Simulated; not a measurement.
**Magnetic state of MnO (Manganosite) from several starts**

A self-consistent run ends on one state, which hangs on the start. Several orders of MnO (Manganosite) are therefore started and their energies compared.

Program: an electronic-structure code. Level of theory: PBEsol with U = 4 eV on Mn d; plane-wave spin-polarised DFT, collinear, default PAW files, self-consistent single point. Results are calculated unless marked as measured.

This is a report of a sequence of runs, with most program output left out.

## (1) The structure

The structure is cubic, space group Fm-3m (No. 225). Conventional cell: a = 4.446 Å, b = 4.446 Å, c = 4.446 Å, α = 90.00°, β = 90.00°, γ = 90.00°. Nearest to Mn lie 6 O at 2.22 Å. Nearest to O lie 6 Mn at 2.22 Å. Farther neighbours and most contacts between anions are not listed.

Coordinates:

```cif
data_structure
_symmetry_space_group_name_H-M 'Fm-3m'
_symmetry_Int_Tables_number 225
_cell_length_a 4.4460
_cell_length_b 4.4460
_cell_length_c 4.4460
_cell_angle_alpha 90.000
_cell_angle_beta 90.000
_cell_angle_gamma 90.000
_cell_volume 87.88
loop_
_atom_site_label
_atom_site_type_symbol
_atom_site_symmetry_multiplicity
_atom_site_Wyckoff_symbol
_atom_site_fract_x
_atom_site_fract_y
_atom_site_fract_z
_atom_site_occupancy
Mn1 Mn 4 a 0.00000 0.00000 0.00000 1
O1 O 4 b 0.50000 0.00000 0.00000 1
```

## (2) Start 1: ferro +

The first start has every moment pointing the same way.

Input file input.yaml:

```yaml
crystal:
  lattice:
    - [0.0, 2.223, 2.223]
    - [2.223, 0.0, 2.223]
    - [2.223, 2.223, 0.0]
  atoms:
    - { symbol: Mn, position: [0.0, 0.0, 0.0], spin: 4.5 }
    - { symbol: O, position: [0.5, 0.5, 0.5] }
magnetization:
  spin_polarized: true
kpoints:
  mp_grid: { grid: [10, 10, 10] }
hamiltonian:
  xc: pbesol
  hubbard: { sites: [{ species: Mn, l: d, u_eff: 4.0 }] }
scf:
  occupations: { method: fermi_dirac, width: 0.05 }
checkpoint:
  write: ground.run
  compress: false
  write_wavefunctions: false
  write_every: 100000
```

Run with:

```console
dft run input.yaml --threads 4 --pin off --max-ram 8192MiB --backend cpu --events-out ev --progress --plain --runs-dir out
```

Run time: 0.97 s. Hardware: 4 threads of Arm Neoverse V2, shared host; peak memory 0.3 GiB; 3 s of CPU time.

Site moment by atom:

| atom | site moment (μB) |
| --- | --- |
| Mn1 | 4.27 |
| O2 | 0.18 |

The run ends ferromagnetic, with moments up to 4.27 μB.

## (3) Run 2 (antiferro q=(0,0,1/2) +−)

Wavevectors q are in fractions of the reciprocal vectors of the first cell as typed.

Opposed moments come next; the k mesh has the same density, so that energies compare.

To compare like with like, the orbital state of the lowest run so far is carried over.

This order needs a doubled cell of 4 atoms.

Input file input.yaml:

```yaml
crystal:
  lattice:
    - [0.0, 2.223, 2.223]
    - [2.223, 0.0, 2.223]
    - [4.446, 4.446, 0.0]
  atoms:
    - { symbol: Mn, position: [0.0, 0.0, 0.0], spin: 4.5 }
    - { symbol: Mn, position: [0.0, 0.0, 0.5], spin: -4.5 }
    - { symbol: O, position: [0.5, 0.5, 0.25] }
    - { symbol: O, position: [0.5, 0.5, 0.75] }
magnetization:
  spin_polarized: true
kpoints:
  mp_grid: { grid: [10, 10, 5] }
hamiltonian:
  xc: pbesol
  hubbard:
    occupation_matrices:
      a0_more:
        matrix:
          - [0.9941, 0.0, 0.0, 0.0, 0.0]
          - [0.0, 0.998, 0.0, 0.0, 0.0]
          - [0.0, 0.0, 0.998, 0.0, 0.0]
          - [0.0, 0.0, 0.0, 0.9941, 0.0]
          - [0.0, 0.0, 0.0, 0.0, 0.998]
      a0_less:
        matrix:
          - [0.0892, 0.0, 0.0, 0.0, 0.0]
          - [0.0, 0.0304, 0.0, 0.0, 0.0]
          - [0.0, 0.0, 0.0304, 0.0, 0.0]
          - [0.0, 0.0, 0.0, 0.0892, 0.0]
          - [0.0, 0.0, 0.0, 0.0, 0.0304]
    sites:
      - { site: 0, l: d, u_eff: 4.0, starting_ns: [{ spin: up, occupation_matrix: a0_more }, { spin: down, occupation_matrix: a0_less }] }
      - { site: 1, l: d, u_eff: 4.0, starting_ns: [{ spin: up, occupation_matrix: a0_less }, { spin: down, occupation_matrix: a0_more }] }
scf:
  occupations: { method: fermi_dirac, width: 0.05 }
  lower_state_search: "off"
checkpoint:
  write: ground.run
  compress: false
  write_wavefunctions: false
  write_every: 100000
output:
  write_density: true
  write_potential: true
  elf: true
  volumetric_format: npy
```

Run time: 2.7 s. Hardware: 4 threads; peak memory 0.45 GiB; 9.9 s of CPU time.

Site moment by atom:

| atom | site moment (μB) |
| --- | --- |
| Mn1 | 4.23 |
| Mn2 | -4.23 |
| O3 | 0.00 |
| O4 | 0.00 |

The run ends antiferromagnetic, with moments up to 4.23 μB, 35.0 meV an atom below the first run in free energy.

## (4) Start 3: antiferro q=(0,1/2,1/2) +−

The density is converged from the given moments; the state reached depends on that start.

To compare like with like, the orbital state of the lowest run so far is carried over.

This order needs a doubled cell of 4 atoms.

This run holds the same structure in another cell (b 3.144 → 6.288 Å, c 6.288 → 5.445 Å, α 60.0 → 30.0°, β 60.0 → 54.7°).

Input file input.yaml:

```yaml
crystal:
  lattice:
    - [0.0, 2.223, 2.223]
    - [4.446, 0.0, 4.446]
    - [4.446, 2.223, 2.223]
  atoms:
    - { symbol: Mn, position: [0.0, 0.0, 0.0], spin: 4.5 }
    - { symbol: Mn, position: [0.0, 0.5, 0.0], spin: -4.5 }
    - { symbol: O, position: [0.5, 0.0, 0.5] }
    - { symbol: O, position: [0.5, 0.5, 0.5] }
magnetization:
  spin_polarized: true
kpoints:
  mp_grid: { grid: [10, 5, 10] }
hamiltonian:
  xc: pbesol
  hubbard:
    occupation_matrices:
      a0_more:
        matrix:
          - [0.9932, 0.0002, 0.0002, 0.0, -0.0003]
          - [0.0002, 0.9962, -0.0001, 0.0003, -0.0001]
          - [0.0002, -0.0001, 0.9962, -0.0003, -0.0001]
          - [0.0, 0.0003, -0.0003, 0.9932, 0.0]
          - [-0.0003, -0.0001, -0.0001, 0.0, 0.9962]
      a0_less:
        matrix:
          - [0.0983, -0.0009, -0.0009, 0.0, 0.0017]
          - [-0.0009, 0.0329, -0.0003, -0.0015, -0.0003]
          - [-0.0009, -0.0003, 0.0329, 0.0015, -0.0003]
          - [0.0, -0.0015, 0.0015, 0.0983, 0.0]
          - [0.0017, -0.0003, -0.0003, 0.0, 0.0329]
    sites:
      - { site: 0, l: d, u_eff: 4.0, starting_ns: [{ spin: up, occupation_matrix: a0_more }, { spin: down, occupation_matrix: a0_less }] }
      - { site: 1, l: d, u_eff: 4.0, starting_ns: [{ spin: up, occupation_matrix: a0_less }, { spin: down, occupation_matrix: a0_more }] }
scf:
  occupations: { method: fermi_dirac, width: 0.05 }
  lower_state_search: "off"
checkpoint:
  write: ground.run
  compress: false
  write_wavefunctions: false
  write_every: 100000
```

The job ended after 5.1 s (4 threads; peak memory 0.74 GiB).

Site moment by atom:

| atom | site moment (μB) |
| --- | --- |
| Mn1 | 4.26 |
| Mn2 | -4.26 |
| O3 | -0.06 |
| O4 | 0.06 |

The run ends antiferromagnetic, with moments up to 4.26 μB, 24.6 meV an atom below the first run in free energy.

## (5) Order 4, typed as ferro +

A self-consistent run from these starting moments shows which magnetic state they lead to.

The same order again, its shells started from the orbital state of the lowest run.

input.yaml: that of step 4 with these lines changed.

```diff
@@ -3,8 +3,6 @@
     - [0.0, 2.223, 2.223]
-    - [4.446, 0.0, 4.446]
-    - [4.446, 2.223, 2.223]
+    - [2.223, 0.0, 2.223]
+    - [2.223, 2.223, 0.0]
   atoms:
     - { symbol: Mn, position: [0.0, 0.0, 0.0], spin: 4.5 }
-    - { symbol: Mn, position: [0.0, 0.5, 0.0], spin: -4.5 }
-    - { symbol: O, position: [0.5, 0.0, 0.5] }
     - { symbol: O, position: [0.5, 0.5, 0.5] }
@@ -13,3 +11,3 @@
 kpoints:
-  mp_grid: { grid: [10, 5, 10] }
+  mp_grid: { grid: [10, 10, 10] }
 hamiltonian:
@@ -34,3 +32,2 @@
       - { site: 0, l: d, u_eff: 4.0, starting_ns: [{ spin: up, occupation_matrix: a0_more }, { spin: down, occupation_matrix: a0_less }] }
-      - { site: 1, l: d, u_eff: 4.0, starting_ns: [{ spin: up, occupation_matrix: a0_less }, { spin: down, occupation_matrix: a0_more }] }
 scf:
```

The job ended after 3.4 s (4 threads; peak memory 0.46 GiB; 12 s of CPU time).

The run ends ferromagnetic, with moments up to 4.27 μB.

It ends on the same state as the earlier run of this order.

## (6) Energies of the orders

Lowest of the starts tried; no proof of the ground state. Ranking, by row:

| typed order | final state | order kept | energy over the lowest (meV an atom) | energy (meV a magnetic atom) | largest moment (μB) | net moment (μB a cell) | atoms |
| --- | --- | --- | --- | --- | --- | --- | --- |
| antiferro q=(0,0,1/2) +- | antiferromagnetic | yes | 0 | 0 | 4.226 | 0 | 4 |
| antiferro q=(0,1/2,1/2) +- | antiferromagnetic | yes | 10.4 | 20.79 | 4.255 | 0 | 4 |
| ferro + | ferromagnetic | yes | 35.04 | 70.09 | 4.268 | 5 | 2 |

## (7) Check by the couplings

Couplings from a run on the lowest state (constrained moments), the nearest shells, then any above a tenth of the largest J:

| pair | distance (Å) | mean J (meV) | range within the shell (meV) |
| --- | --- | --- | --- |
| Mn–Mn | 3.14 | -3.22 | 0.34 |
| Mn–Mn | 4.45 | -2.25 | 0 |
| Mn–Mn | 5.45 | -0.00637 | 0.012 |
| Mn–Mn | 6.29 | -0.0769 | 0.0084 |
| Mn–Mn | 7.03 | -0.0421 | 0.0066 |
| Mn–Mn | 7.70 | -0.00699 | 0 |
| Mn–Mn | 8.32 | -0.00103 | 0 |
| Mn–Mn | 8.89 | 0.00523 | 0 |

With E = −Σ J e·e over ordered pairs, summed pair by pair out to 9.43 Å, the orders cost (meV a magnetic atom):

| typed order | self-consistent | from the couplings |
| --- | --- | --- |
| antiferro q=(0,0,1/2) +- | 0.0 | 0.0 |
| antiferro q=(0,1/2,1/2) +- | 20.8 | 16.1 |
| ferro + | 70.1 | 69.3 |

## (8) What came out

```yaml
lowest_state_found: antiferromagnetic (typed antiferro q=(0,0,1/2) +−)
largest_site_moment_in_that_state: 4.23 μB
net_moment_a_cell_in_that_state: 0 μB
next_state: antiferromagnetic, 20.8 meV a magnetic atom higher
```

**Reading.** Of the runs that finished, the antiferromagnetic state from the start «antiferro q=(0,0,1/2) +−» lies lowest, with moments up to 4.23 μB, 21 meV a magnetic atom below the next, another antiferromagnetic state. The moments on Mn change by no more than 1 % between the orders, so they keep their size. The couplings rank the orders as the self-consistent runs do; the largest miss is 4.72 meV, on an order at 20.8 meV.

To bear in mind: Only 3 distinct collinear end states were compared; further patterns, canted and longer-period orders are not in the ranking. The cell is a database entry; whether it is the phase that this substance takes at low temperature was not checked, so the results belong to this structure alone. The program's own search for lower states was off in the run that this rests on.

[Logs and program files are shortened in this print: banners, set-up blocks, solver, clock and traceback lines can be left out without a mark of their own.]

[Logs are printed without paths, hosts, clocks, repeated set-up lines and the standing remarks that a program may print on its own settings, such as how far it seeks lower states.]

[Hosts, paths, dates, database ids (printed as entryN), source tags and the programs' standing remarks are cut or masked in the printed files.]

[Where a cell is said to come from a database of computed structures, the database is the Materials Project.]
